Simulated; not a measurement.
## Collinear magnetic orders of YCrO3

Does YCrO3 prefer parallel or opposed moments?

Main program and level: unnamed code; PBEsol with U = 3.5 eV on Cr d; plane-wave spin-polarised DFT, collinear, default PAW files, self-consistent single point.

**1. Starting point**

Symmetry: Pnma, No. 62, orthorhombic system. Conventional cell: a = 5.540 Å, b = 7.550 Å, c = 5.245 Å, α = 90.00°, β = 90.00°, γ = 90.00°. Nearest to Y lie 8 O at 2.23 to 2.66 Å. Cr has 6 O at 1.98 to 2.00 Å nearest. Nearest to O lie 2 Cr at 1.98 Å and 2 Y at 2.23 to 2.29 Å. Nearest to O lie 2 Cr at 1.99 to 2.00 Å and 3 Y at 2.27 to 2.66 Å. Farther neighbours and most contacts between anions are not listed.

As a file:

```xyz
20
Lattice="5.5396 0.0000 0.0000 0.0000 7.5499 0.0000 0.0000 0.0000 5.2454" Properties=species:S:1:pos:R:3 pbc="T T T"
Y     5.1617    5.6624    2.7188
Y     3.1477    1.8875    0.0961
Y     2.3919    5.6624    5.1494
Y     0.3779    1.8875    2.5267
Cr    0.0000    3.7749    0.0000
Cr    2.7698    0.0000    2.6227
Cr    2.7698    3.7749    2.6227
Cr    0.0000    0.0000    0.0000
O     2.5676    1.8875    3.1888
O     0.2022    5.6624    0.5661
O     5.3374    1.8875    4.6793
O     2.9720    5.6624    2.0566
O     1.6754    3.3577    1.0114
O     1.0943    4.1921    3.6341
O     4.4452    0.4172    1.6114
O     3.8641    7.1327    4.2341
O     3.8641    4.1921    4.2341
O     4.4452    3.3577    1.6114
O     1.0943    7.1327    3.6341
O     1.6754    0.4172    1.0114
```

**2. Start 1: ferro ++++**

The first start has every moment pointing the same way.

Contents of input.yaml:

```yaml
crystal:
  lattice:
    - [5.5395879, 0.0, 0.0]
    - [0.0, 7.54985526, 0.0]
    - [0.0, 0.0, 5.24543586]
  atoms:
    - { symbol: "Y", position: [0.93178318, 0.75, 0.51831381] }
    - { symbol: "Y", position: [0.56821682, 0.25, 0.01831381] }
    - { symbol: "Y", position: [0.43178318, 0.75, 0.98168619] }
    - { symbol: "Y", position: [0.06821682, 0.25, 0.48168619] }
    - { symbol: Cr, position: [0.0, 0.5, 0.0], spin: 3.0 }
    - { symbol: Cr, position: [0.5, 0.0, 0.5], spin: 3.0 }
    - { symbol: Cr, position: [0.5, 0.5, 0.5], spin: 3.0 }
    - { symbol: Cr, position: [0.0, 0.0, 0.0], spin: 3.0 }
    - { symbol: O, position: [0.46350484, 0.25, 0.60792015] }
    - { symbol: O, position: [0.03649516, 0.75, 0.10792015] }
    - { symbol: O, position: [0.96350484, 0.25, 0.89207985] }
    - { symbol: O, position: [0.53649516, 0.75, 0.39207985] }
    - { symbol: O, position: [0.30244933, 0.44474347, 0.19280847] }
    - { symbol: O, position: [0.19755067, 0.55525653, 0.69280847] }
    - { symbol: O, position: [0.80244934, 0.05525653, 0.30719153] }
    - { symbol: O, position: [0.69755066, 0.94474347, 0.80719153] }
    - { symbol: O, position: [0.69755066, 0.55525653, 0.80719153] }
    - { symbol: O, position: [0.80244934, 0.44474347, 0.30719153] }
    - { symbol: O, position: [0.19755067, 0.94474347, 0.69280847] }
    - { symbol: O, position: [0.30244933, 0.05525653, 0.19280847] }
magnetization:
  spin_polarized: true
kpoints:
  mp_grid: { grid: [4, 4, 4] }
hamiltonian:
  xc: pbesol
  hubbard:
    sites: [{ species: Cr, l: d, u_eff: 3.5 }]
    projectors: ortho-atomic
scf:
  occupations: { method: fermi_dirac, width: 0.1 }
checkpoint:
  write: ground.run
  compress: false
  write_wavefunctions: false
  write_every: 100000
```

Launch:

```sh
dft run input.yaml --threads 32 --pin off --max-ram 92160MiB --backend cuda --events-out ev --progress --plain --runs-dir out --max-vram 78GiB
```

Then come: start 2: antiferro +−+−; order 3, typed as antiferro q=(1/2,0,1/2) +−+−+−+−; order 4, typed as antiferro q=(0,0,1/2) +−+−−+−+; start 5: antiferro q=(1/2,0,1/2) +−+−+−−+; run 6 (antiferro q=(1/2,0,1/2) +−+−+−+−); start 7: antiferro +−+−; start 8: ferro ++++; energies of the orders; against a Heisenberg model. Settings of the main run: cutoff 420 eV, 4×4×4 k-mesh, Fermi-Dirac occupations, smearing width 0.1 eV, start orbitals atoms, PAW set soft 2.

In doubt: warnings of the run leave room for a lower electronic state (in some of the runs), so energies may not be the lowest and differences between runs may mislead.

**Question.** What will these runs give for the largest site moment in that state and net moment a cell in that state?

Of the runs that finished, the antiferromagnetic state from the start «antiferro q=(0,0,1/2) +−+−−+−+» lies lowest, with moments up to 2.40 μB, 0.50 meV a magnetic atom below the next, another antiferromagnetic state. The two lowest states lie so close that the mesh, the functional or spin–orbit coupling could swap them. The moments on Cr change by no more than 1 % between the orders, so they keep their size.

| Item | Value |
| --- | --- |
| lowest state found | antiferromagnetic (started as antiferro q=(0,0,1/2) +−+−−+−+) |
| largest site moment in that state | 2.40 μB |
| net moment a cell in that state | 0 μB |
| next state | antiferromagnetic, 0.503 meV a magnetic atom higher |

A coupling run on the lowest state with moments reads a negative rotation (-42 meV a cell at q = (0.00, 0.00, 0.00) of its cell, a point of a coarse mesh), so another order, collinear or not, may lie lower; for orders in the ranking the self-consistent energies outweigh this reading. The couplings rank the orders as the self-consistent runs do; the largest miss is 2.98 meV, on an order at 8.39 meV.

Wall times in the study that this comes from, which may hold more runs than are used here (PBEsol+U, spin-polarised, YCrO3, cutoff 420 eV), all on 1 × NVIDIA GB200 (shared by up to 2 runs) with 32 threads of Arm Neoverse V2, shared host:

| run | atoms | k-mesh | runs | wall time |
| --- | --- | --- | --- | --- |
| SCF | 20 | 4×4×4 | 4 | 1.9 to 3.5 s each |
| SCF | 40 | 2×4×4 | 3 | 3.3 to 3.7 s each |
| SCF | 40 | 4×4×2 | 1 | 3.9 s |
| SCF, exchange couplings and bands, from a saved state | 40 | 4×4×2 | 1 | 2.3 min |

Each time is that of one step. Some steps read the files of earlier runs, which need not all be listed here.

[Logs and program files are shortened in this print: banners, set-up blocks, solver, clock and traceback lines can be left out without a mark of their own.]

[Logs are printed without paths, hosts, clocks, repeated set-up lines and the standing remarks that a program may print on its own settings, such as how far it seeks lower states.]

[Hosts, paths, dates, database ids (printed as entryN), source tags and the programs' standing remarks are cut or masked in the printed files.]

[Where a cell is said to come from a database of computed structures, the database is the Materials Project.]
